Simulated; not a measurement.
## Monolayer Bi2Te3: surface electronic structure

Aim: the bands that angle-resolved photoemission would see on monolayer Bi2Te3, and the vacuum level.

Program: an electronic-structure code. Level of theory: DFT, r2SCAN, plane-wave PAW, default files, scalar-relativistic, in the first sound run; inputs show where later runs differ. Results are calculated unless marked as measured.

**1. The structure**

The structure is trigonal, space group R-3m (No. 166). The conventional cell has a = 4.386 Å, b = 4.386 Å, c = 30.497 Å, α = 90.00°, β = 90.00°, γ = 120.00°. Nearest to Bi lie 6 Te at 3.07 to 3.25 Å. Nearest to Te lie 3 Bi at 3.07 Å. Te has 6 Bi at 3.25 Å nearest. Farther neighbours and most contacts between anions are not listed.

**2. The crystal that the slab is cut from**

The crystal itself, as given and without relaxation, is the reference for what the surface changes.

input.yaml

```yaml
crystal:
  lattice:
    - [2.193, 1.2661291403, 10.1656666667]
    - [-2.193, 1.2661291403, 10.1656666667]
    - [0.0, -2.5322582807, 10.1656666667]
  atoms:
    - { symbol: Bi, position: [0.6, 0.6, 0.6] }
    - { symbol: Bi, position: [0.4, 0.4, 0.4] }
    - { symbol: Te, position: [0.7905, 0.7905, 0.7905] }
    - { symbol: Te, position: [0.2095, 0.2095, 0.2095] }
    - { symbol: Te, position: [0.0, 0.0, 0.0] }
kpoints:
  mp_grid: { grid: [8, 8, 8] }
scf:
  occupations: { method: fermi_dirac, width: 0.02 }
  n_extra_bands: 12
hamiltonian:
  xc: r2scan
  pseudopotentials: { kind: paw }
output:
  forces: true
  stress: true
  efg: { contact_densities: true }
  dos:
    projected: true
    de: 0.05
    e_range: [-30, 12]
    nscf_kmesh: { grid: [10, 10, 10] }
```

On the command line:

```console
> dft run input.yaml --threads 4 --pin off --max-ram 12288MiB --backend cpu --events-out ev --progress --plain --runs-dir out
```

Numbers of over 12 decimals in the logs are rounded to 6 here.

What it wrote:

```text
basis.fft_grid_basis auto: the FFT boxes are laid along the combinations [[1, 0, -1], [0, 1, -1], [0, 0, 1]] of the cell's own vectors, 4.386, 4.386 and 10.476 Å long. The dense box has 32×32×80 points. Along the cell's own vectors, as sized, it would have 80×80×80, 6.25 times as many. Of the 12 symmetry operations that the crystal satisfies within crystal.symmetry.tolerance (time reversal apart; of a slab, those tha [...]
scf.n_extra_bands = 12 over 39 filled bands (N_el = 78.0): the run solves 51 bands
Te, Bi: output.efg is read without spin–orbit coupling, which moves field gradients at and beside such atoms by some per cent and up to a factor of two; PAW files take it under magnetization.noncollinear and magnetization.spin_orbit
Engine: dft, x86_64-unknown-linux-gnu
Pseudopotentials: kind: paw
Pseudopotential: Bi, paw, valence charge 15, recommended cutoff 500 eV (meta_gga), Bi.paw
Pseudopotential: Te, paw, valence charge 16, recommended cutoff 500 eV (meta_gga), Te.paw
Functional definition: r2SCAN
  parameter k0 = 0.174
  parameter k1 = 0.065
  parameter a1 = 4.9479
  exchange = r2scan_x(k0 = k0, k1 = k1, a1 = a1)
  correlation = r2scan_c
Crystal: 5 atoms, lattice volume = 169.357 Å³
Basis set: ecut = 500 eV, 4261 PW (Γ), FFT grids on a1−a3, a2−a3, a3, exchange–correlation on 128×128×320 points (64 copies of the dense FFT grid, shifted against one another)
Bands: 51, of which v1, the nominal top of the filled ones, is band 39 counted from 1 (38 counted from 0)
Symmetry: 12 space group operations
Space group: R-3m (ITA 166), of the structure as read, at distance tolerance 5.5e-5 Å
k-points: 65 of 512
Non-local potential: Bi, projectors of the file, l = 0: 2, l = 1: 2, l = 2: 2, l = 3: 2
Non-local potential: Te, projectors of the file, l = 0: 2, l = 1: 2, l = 2: 2, l = 3: 2
PAW form: soft (Blöchl's): semilocal exchange-correlation on the pseudo side does not see the compensation charge
PAW frozen core: Bi, regenerated for the run's functional (the file was generated under x = pbe(κ = 0.804, μ = 0.219515), c = pbe(β = 0.066725))
PAW frozen core: Te, regenerated for the run's functional (the file was generated under x = pbe(κ = 0.804, μ = 0.219515), c = pbe(β = 0.066725))
PAW one-centre angular grid: Bi, 590 points (default); XC on 160 Gauss nodes
PAW one-centre angular grid: Te, 590 points (default); XC on 160 Gauss nodes
Initial density: superposition of atomic densities (neutral atoms: chi_scale 0, normalization atom), corrected by the library's trained network
Initial wavefunctions: pseudopotential atomic-orbital guess
Functional: x = r2scan, c = r2scan; τ floored in thin density (d = 2e-4 eV/Å³)
SCF iter   1: F=—  HF=-45807.834219 eV  |F-HF|=—  |Δ(HF+E_count)|=         —  Δρ=3.23e-3  dr2=2.36e-2  dr2_τ=4.98e-3  ethr=1.77e-3  ⟨swp⟩=8.9  Hψ=15930  notcnv=0  defer=48
preconditioner: auto → Resta (q_TF=auto, 2.398 Å⁻¹)  ε∞=3.1  [insulator: Δε(μ)=0.518 eV  Ē_g=10.366 eV  σ=0.020 eV  W_gap=1.00  n_scr=42 (ndim 8)  ℏωp=15.1 eV  f_vac=0.014  D(μ)=0.00/eV (n_scr^D=0)  ε∞_Penn≈3.1]
SCF iter   2: F=—  HF=-45807.850737 eV  |F-HF|=—  |Δ(HF+E_count)|=   1.65e-2  Δρ=1.82e-3  dr2=6.74e-3  dr2_τ=1.66e-4  ethr=3.03e-5  ⟨swp⟩=3.1  Hψ=5598  notcnv=0  defer=312
SCF iter   3: F=—  HF=-45807.851705 eV  |F-HF|=—  |Δ(HF+E_count)|=   9.68e-4  Δρ=9.36e-4  dr2=3.14e-3  dr2_τ=3.71e-5  ethr=8.65e-6  ⟨swp⟩=3.3  Hψ=6032  notcnv=0  defer=312
SCF iter   4: F=—  HF=-45807.851915 eV  |F-HF|=—  |Δ(HF+E_count)|=   2.10e-4  Δρ=2.11e-4  dr2=8.10e-5  dr2_τ=4.22e-6  ethr=4.02e-6  ⟨swp⟩=2.0  Hψ=3562  notcnv=0  defer=312
SCF iter   5: F=—  HF=-45807.851980 eV  |F-HF|=—  |Δ(HF+E_count)|=   6.47e-5  Δρ=6.54e-5  dr2=6.84e-6  dr2_τ=2.23e-7  ethr=1.04e-7  ⟨swp⟩=2.0  Hψ=3993  notcnv=0  defer=312
SCF iter   6: F=—  HF=-45807.851984 eV  |F-HF|=—  |Δ(HF+E_count)|=   3.96e-6  Δρ=1.47e-5  dr2=5.82e-7  dr2_τ=1.10e-8  ethr=8.77e-9  ⟨swp⟩=3.0  Hψ=5472  notcnv=0  defer=312
SCF iter   7: F=-45807.851984 eV  HF=-45807.851984 eV  |F-HF|=1.70e-9  |Δ(HF+E_count)|=   1.86e-7  Δρ=4.34e-6  dr2=3.37e-8  dr2_τ=6.17e-10  ethr=1.28e-10  ⟨swp⟩=13.8  Hψ=18037  notcnv=0
SCF 1 converged in 7 iterations: F = -45807.851984 eV  dr2 = 3.37e-8
  greatest PAW one-centre occupation: 0.997 electrons in one spin orbital (limit 2), on the Te atom at site 3 (counted from 0), in its partial waves of l = 2
NSCF: frozen V_eff on 116 k-points
SCF converged after 7 iterations
Free energy (F): -45807.851984 eV
Harris-Foulkes:  -45807.851984 eV  (|F-HF|=1.70e-9)
Internal energy: -45807.851984 eV  (E = F + TS)
E sigma→0 (E₀):  -45807.851984 eV
Fermi energy:    9.486714 eV
--- Per-component energies (eV) ---
  E_band       = -1049.859611
  E_kinetic    = 1141.341697
  E_local      = -6866.581497  (includes V_loc(G=0)·N_el)
  E_nonlocal   = 194.248151
  E_hartree    = 3426.574350
  E_xc         = -628.111405
  E_vxc        = -648.682494  (∫ρ·V_xc dr)
  E_paw        = -35435.904605  (= ΣΔE_a)
  E_vpaw       = -1765.212825  (= ΣTr[D̂ρ^β])
  E_aug_tail   = -0.000664  (compensation charges beyond the density's cutoff)
  E_vtau       = 41.881503  (kinetic-family band-sum trace: ∫τ·v_τ [+ j·A + Jᵃ·Aᵃ] dr)
  E_ewald      = -7642.023672
  E_core_change = 2.605661  (= ΣΔE_core)
  E_smearing   = -0.000000  (= −TS)
  E_closure    = 0.000000  (closes the sum)
  Σ components = -45807.851984   (vs F -45807.851984, Δ=0.00e0)
--- Forces (eV/Å), atoms counted from 1 ---
  atom   1  Bi     0.00000000     0.00000000    -0.13585544
  atom   2  Bi     0.00000000    -0.00000000     0.13585544
  atom   3  Te     0.00000000     0.00000000    -0.29255821
  atom   4  Te    -0.00000000    -0.00000000     0.29255821
  atom   5  Te    -0.00000000     0.00000000    -0.00000000
  max |Σ_I F_I| component: 5.55e-17 eV/Å
--- Stress (GPa, compression-positive) ---
        1.305385       0.000000      -0.000000
        0.000000       1.305385       0.000000
       -0.000000       0.000000       1.249527
  P = ⅓ Tr σ = 1.2868 GPa (12.868 kbar)
--- PAW observables at the nuclei: V_zz in 10²¹ V/m², potentials from the cell's mean, atoms counted from 1 ---
  atom   1  Bi V_zz =    +3.238822   η = 0.0000   by run symmetry: allowed
            electrostatic potential = -17828.966616 V   contact ρ = 17899049.654945 e/Å³
  atom   2  Bi V_zz =    +3.238822   η = 0.0000   by run symmetry: allowed
            electrostatic potential = -17828.966616 V   contact ρ = 17899049.654945 e/Å³
  atom   3  Te V_zz =    -0.685274   η = 0.0000   by run symmetry: allowed
            electrostatic potential = -8648.861899 V   contact ρ = 1467844.987888 e/Å³
  atom   4  Te V_zz =    -0.685274   η = 0.0000   by run symmetry: allowed
            electrostatic potential = -8648.861899 V   contact ρ = 1467844.987888 e/Å³
  atom   5  Te V_zz =   +10.023916   η = 0.0000   by run symmetry: allowed
            electrostatic potential = -8649.056994 V   contact ρ = 1467825.485123 e/Å³
--- Band table (eV; the first three rows and the last of 65) ---
  k-point 0: bands = [... 35 lower, 7.3470, 8.2163, 8.2163, 9.2275, 9.7457, 9.9154, 9.9154, 11.3633, ... 8 higher]
  k-point 1: bands = [... 35 lower, 7.8119, 7.9372, 8.2779, 8.3573, 10.5353, 10.5454, 10.7377, 11.2457, ... 8 higher]
  k-point 2: bands = [... 35 lower, 7.1384, 8.0907, 8.2629, 8.5557, 10.4016, 10.7614, 10.7869, 11.8702, ... 8 higher]
  k-point 64: bands = [... 35 lower, 7.6781, 7.9159, 7.9159, 8.8280, 10.2156, 10.4049, 10.4049, 10.9516, ... 8 higher]
```

Run time: 29 s. Hardware: 4 threads of AMD EPYC 9R14 (Zen 4), shared host; peak memory 1.3 GiB; 95 s of CPU time.

Numbers from this step:

```
free energy                                    : -45807.8520 eV
Fermi energy                                   : 9.487 eV
symmetry operations                            : 12
pressure                                       : 1.287 GPa
gap on the k-mesh                              : 0.5182 eV
zero of energy                                 : valence-band maximum
share of occupied states in no projected shell : 0.0038 of the occupied states in the window
```

The DOS has structure finer than the step of the table below, so its rows give means over 2 eV, whole bins alone (the curve runs from -25.6 to 6.38 eV). Peaks (eV: height): total -24.1: 200; Te 5p -3.5: 3.19, -3.0: 3.26, -1.7: 3.55, -1.1: 4.54; Bi 6p -3.5: 1.75, 1.2: 3.85, 3.0: 2.00, 3.5: 1.88; Te 5s -11.3: 4.52, -10.1: 1.75; Bi 6s -12.1: 1.67, -10.1: 1.35, -0.8: 0.345.

DOS against E, zero at the valence-band maximum; means over each step; values in states/eV/cell:

```
E (eV)  total    Te 5p    Bi 6p    Te 5s    Bi 6s    Bi 5d
   -24  10.00  0.00729   3.5e-4  0.00314   1.5e-5     9.99
   -22      0        0        0        0        0        0
   -20      0        0        0        0        0        0
   -18      0        0        0        0        0        0
   -16      0        0        0        0        0        0
   -14  0.470   0.0287   0.0247    0.199    0.217        0
   -12   2.55    0.123    0.211     1.40    0.811  0.00209
   -10   1.81    0.105   0.0931    0.939    0.668  0.00125
    -8  0.168  0.00798  0.00419   0.0878   0.0683        0
    -6  0.347    0.197    0.141  0.00602   6.8e-4        0
    -4   3.55     2.19     1.24   0.0732   0.0327  0.00174
    -2   4.01     2.94    0.829   0.0911   0.0990  0.00373
     0   1.23    0.934    0.175   0.0294   0.0685   9.5e-4
     2   3.81     1.40     2.05    0.128   0.0238   8.1e-4
     4   2.93    0.888     1.01   0.0260  0.00373        0
```

Recipe: projected DOS times atomic cross section and asymmetry factor (linear light, 10° from the polarisation), occupied states only, Fermi edge at 77 K, a Lorentzian width of 0.05 eV growing by 0.03 eV per eV of binding energy, and a resolution of 0.1 eV. Curves are cut 10 eV under the photon energy, above any shell that the free atom's threshold puts out of reach, or at the lower edge of the window: 11.2 eV at 21.2 eV, 25.6 eV at 60 eV, 25.6 eV at 1486.7 eV and 25.6 eV at 8047.8 eV. Matrix elements of the solid and inelastic losses aren't modelled, nor non-dipole terms, which matter above 3 keV.

How the area divides among the shells (%):

```
shell  21.2 eV  60 eV  1486.7 eV  8047.8 eV
Bi 6s      2.4    0.1        2.7        7.0
Bi 6p     27.3    0.8        2.1        5.0
Bi 5d      0.0   97.4       79.5       67.6
Te 5s      0.2    0.9        6.1       11.3
Te 5p     70.0    0.8        9.6        9.1
```

**3. Relaxing the atoms**

System of this step: Bi2Te3. The cell holds 5 atoms: 3 Te and 2 Bi. Cell: a = 4.386 Å, b = 4.386 Å, c = 22.553 Å, α = 90.0°, β = 90.0°, γ = 120.0°. It derives from Bi2Te3. How the cell was made: sheets cut from a layered crystal; 1 sheet. Regions: L1, 1 atom (1 Te); L2, 1 atom (1 Bi); L3, 1 atom (1 Te); rest, 2 atoms (1 Bi and 1 Te). Vacuum lies along c.

Levels and vacuum steps follow bond lengths, so the atoms are relaxed first. A dispersion term is on.

input.yaml

```yaml
crystal:
  lattice:
    - [4.386, 0.0, 0.0]
    - [-2.193, 3.798387421, 0.0]
    - [0.0, 0.0, 22.5530903334]
  atoms:
    - { symbol: Te, position: [0.333333333, 0.666666667, 0.667451339] }
    - { symbol: Bi, position: [0.0, 0.0, 0.590148769] }
    - { symbol: Te, position: [0.666666667, 0.333333333, 0.5] }
    - { symbol: Bi, position: [0.333333333, 0.666666667, 0.409851231] }
    - { symbol: Te, position: [0.0, 0.0, 0.332548661] }
kpoints:
  mp_grid: { grid: [6, 6, 1] }
scf:
  occupations: { method: fermi_dirac, width: 0.02 }
  n_extra_bands: 8
hamiltonian:
  xc: r2scan
  pseudopotentials: { kind: paw }
  dispersion: d3bj
output:
  forces: true
  write_potential: true
  volumetric_format: []
relax:
  f_tol: 0.03
  max_steps: 45
```

What it wrote:

```text
Warning: the engine holds no damping parameters fitted to this dispersion correction and functional, so the run takes those fitted to r2scan beside the three-body term, which d3bj leaves out (hamiltonian.dispersion, under Limitations)
[...]
Crystal: 5 atoms, lattice volume = 375.728 Å³
Basis set: ecut = 500 eV, 9413 PW (Γ), exchange–correlation on 128×128×720 points (64 copies of the dense FFT grid, shifted against one another)
Bands: 47, of which v1, the nominal top of the filled ones, is band 39 counted from 1 (38 counted from 0)
Symmetry: 12 space group operations
[...]
k-points: 7 of 36
[...]
SCF iter   1: F=—  HF=-45808.595148 eV  |F-HF|=—  |Δ(HF+E_count)|=         —  Δρ=2.49e-3  dr2=1.37e-1  dr2_τ=6.02e-3  ethr=1.77e-3  ⟨swp⟩=10.3  Hψ=1613  notcnv=0  defer=1
[...]
SCF iter   6: F=-45808.603016 eV  HF=-45808.603015 eV  |F-HF|=3.64e-7  |Δ(HF+E_count)|=   9.12e-6  Δρ=1.34e-5  dr2=9.04e-7  dr2_τ=2.55e-8  ethr=1.52e-8  ⟨swp⟩=11.0  Hψ=2794  notcnv=0
SCF 1 converged in 6 iterations: F = -45808.603016 eV  dr2 = 9.04e-7
[...]
relax step   1: F+E_penalty+E_count = -45808.60301556 eV  Δ(F+E_penalty+E_count) = +0.000e0 eV  max|allowed force component| = 2.296e-1 eV/Å  Δτ_max = 0.0000 Å  (6 SCF iters, dr2 threshold 2.25e-5 eV, accepted)
[...]
iter 1 solved again at ethr=3.27e-5 eV; its pass at ethr=3.10e-3 eV (dr2=2.55e-2 eV) is discarded
[...]
SCF iter   6: F=-45808.602144 eV  HF=-45808.602144 eV  |F-HF|=4.40e-8  |Δ(HF+E_count)|=   5.48e-6  Δρ=2.01e-5  dr2=2.17e-6  dr2_τ=2.19e-8  ethr=4.22e-9  ⟨swp⟩=10.3  Hψ=2742  notcnv=0
SCF 2 converged in 6 iterations: F = -45808.602144 eV  dr2 = 2.17e-6
relax step   2: F+E_penalty+E_count = -45808.60214371 eV  Δ(F+E_penalty+E_count) = +8.719e-4 eV  max|allowed force component| = 2.409e-1 eV/Å  Δτ_max = 0.0383 Å  (6 SCF iters, dr2 threshold 3.29e-6 eV, rejected (line search))
SCF iter   1: F=—  HF=-45808.597183 eV  |F-HF|=—  |Δ(HF+E_count)|=         —  Δρ=5.18e-4  dr2=6.28e-3  dr2_τ=1.75e-2  ethr=9.51e-5  ⟨swp⟩=4.0  Hψ=661  notcnv=0  defer=11
[...]
SCF iter   7: F=-45808.609456 eV  HF=-45808.609456 eV  |F-HF|=6.83e-9  |Δ(HF+E_count)|=   2.29e-7  Δρ=1.63e-6  dr2=2.13e-8  dr2_τ=4.72e-10  ethr=1.28e-10  ⟨swp⟩=11.0  Hψ=2463  notcnv=0
SCF 3 converged in 7 iterations: F = -45808.609456 eV  dr2 = 2.13e-8
relax step   3: F+E_penalty+E_count = -45808.60945613 eV  Δ(F+E_penalty+E_count) = -6.441e-3 eV  max|allowed force component| = 6.019e-3 eV/Å  Δτ_max = 0.0160 Å  (7 SCF iters, accepted)
NSCF: frozen V_eff on 7 k-points
the band table was solved once a step of the walk had ended and its energy, with any forces and stress, was formed, with the checks that follow a solve (1774 applications of the Hamiltonian). They found nothing against the state; the energy, forces and stress were not computed again (output.eigenvalues in the input reference)
[...]
SCF iter   2: F=-45808.609456 eV  HF=-45808.609456 eV  |F-HF|=4.37e-9  |Δ(HF+E_count)|=  6.26e-10  Δρ=5.32e-7  dr2=3.18e-9  dr2_τ=7.87e-11  ethr=2.72e-11  ⟨swp⟩=9.0  Hψ=2017  notcnv=0
SCF 4 converged in 2 iterations: F = -45808.609456 eV  dr2 = 3.18e-9
[...]
WARN: The output density's exchange-correlation potential varies sharply where the density is thin. Do not read a vacuum level from v_tot or v_xc, or from such a field of the output density. On a cell that repeats whose density bears no net charge and no dipole along the vacuum's axis use v_es (v_loc + v_h of the components); under efield.dipole_correction with no amplitude use v_es + v_field, which holds any externa [...]
SCF converged after 2 iterations
Free energy (F): -45808.609456 eV
[...]
Internal energy: -45808.609456 eV  (E = F + TS)
E sigma→0 (E₀):  -45808.609456 eV
Fermi energy:    1.383022 eV
[...]
--- Forces (eV/Å), atoms counted from 1 ---
  atom   1  Te    -0.00000000     0.00000000    -0.00604998
  atom   2  Bi    -0.00000000    -0.00000000     0.00513761
  atom   3  Te    -0.00000000    -0.00000000     0.00000000
  atom   4  Bi     0.00000000     0.00000000    -0.00513761
  atom   5  Te     0.00000000    -0.00000000     0.00604998
  max |Σ_I F_I| component: 3.47e-18 eV/Å
--- Band table (eV; the first three rows and the last of 7) ---
  k-point 0: bands = [... 35 lower, -0.0450, 0.3171, 0.3639, 0.3639, 2.0258, 2.4562, 2.4562, 3.3959, ... 4 higher]
  k-point 1: bands = [... 35 lower, -0.5492, 0.3760, 0.4178, 0.7044, 2.4292, 2.8220, 2.9802, 3.7423, ... 4 higher]
  k-point 2: bands = [... 35 lower, -0.8547, -0.2378, 0.2555, 0.3415, 2.5635, 3.1556, 3.3849, 4.2579, ... 4 higher]
  k-point 6: bands = [... 35 lower, -1.5958, -0.4413, 0.3186, 0.3186, 2.9731, 3.5787, 3.5787, 4.9002, ... 4 higher]
--- Relaxed structure (3 steps of the walk, 2 accepted, 0 SCFs on fresh bases) ---
  F+E_penalty+E_count = -45808.60945613 eV   max|allowed force component| = 6.019e-3 eV/Å
  atoms:
    - { symbol: Te, position: [0.333333, 0.666667, 0.666743] }
    - { symbol: Bi, position: [-4.2558549260926384e-17, -1.7023419709540433e-17, 0.590782] }
    - { symbol: Te, position: [0.666667, 0.333333, 0.5] }
    - { symbol: Bi, position: [0.333333, 0.666667, 0.409218] }
    - { symbol: Te, position: [-4.2558549260926384e-17, -1.7023419709540433e-17, 0.333257] }
```

Elapsed: 17 s, on 4 threads; peak memory 1.6 GiB.

Step by step:

```
step  energy less that of the first step (eV)  largest force component (eV/Å)
   1                                   0.0000                          0.2296
   2                                   0.0009                          0.2409
   3                                  -0.0064                          0.0060
```

Relaxation step 2 was tried and not accepted.

The run keeps the 12 symmetry operations that it works with, so distortions that break them were not tested.

The atoms that moved most (Å):

```
atom     dx     dy      dz  length
 Te1  0.000  0.000  -0.016   0.016
 Te5  0.000  0.000   0.016   0.016
 Bi4  0.000  0.000  -0.014   0.014
 Bi2  0.000  0.000   0.014   0.014
```

The relaxed structure:

```xyz
5
Lattice="4.3860 0.0000 0.0000 -2.1930 3.7984 0.0000 0.0000 0.0000 22.5531" Properties=species:S:1:pos:R:3
Te    0.0000    2.5323   15.0371
Bi    0.0000    0.0000   13.3240
Te    2.1930    1.2661   11.2765
Bi    0.0000    2.5323    9.2291
Te    0.0000    0.0000    7.5160
```

This step gave:

```yaml
free_energy: -45808.6095 eV
fermi_energy: 1.383 eV
gap_on_the_k_mesh: 1.321 eV
ionisation_potential_upper_face: 5.667 eV
upper_vacuum_level_less_the_lowest_empty_level_kohn_sham_affinity: 4.346 eV
ionisation_potential_lower_face: 5.667 eV
```

The relaxation ends 1.3 meV an atom lower, with a largest force component of 0.0060 eV/Å.

(Part 1 of 3 ends here.)

[Logs are printed without paths, hosts, clocks, repeated set-up lines and the standing remarks that a program may print on its own settings, such as how far it seeks lower states.]

[Hosts, paths, dates, database ids (printed as entryN), source tags and the programs' standing remarks are cut or masked in the printed files.]

[Maps of the electrostatic potential energy from the program leave out the sawtooth potential of an applied field or a dipole correction, so their vacuum need not be flat; work functions include it.]
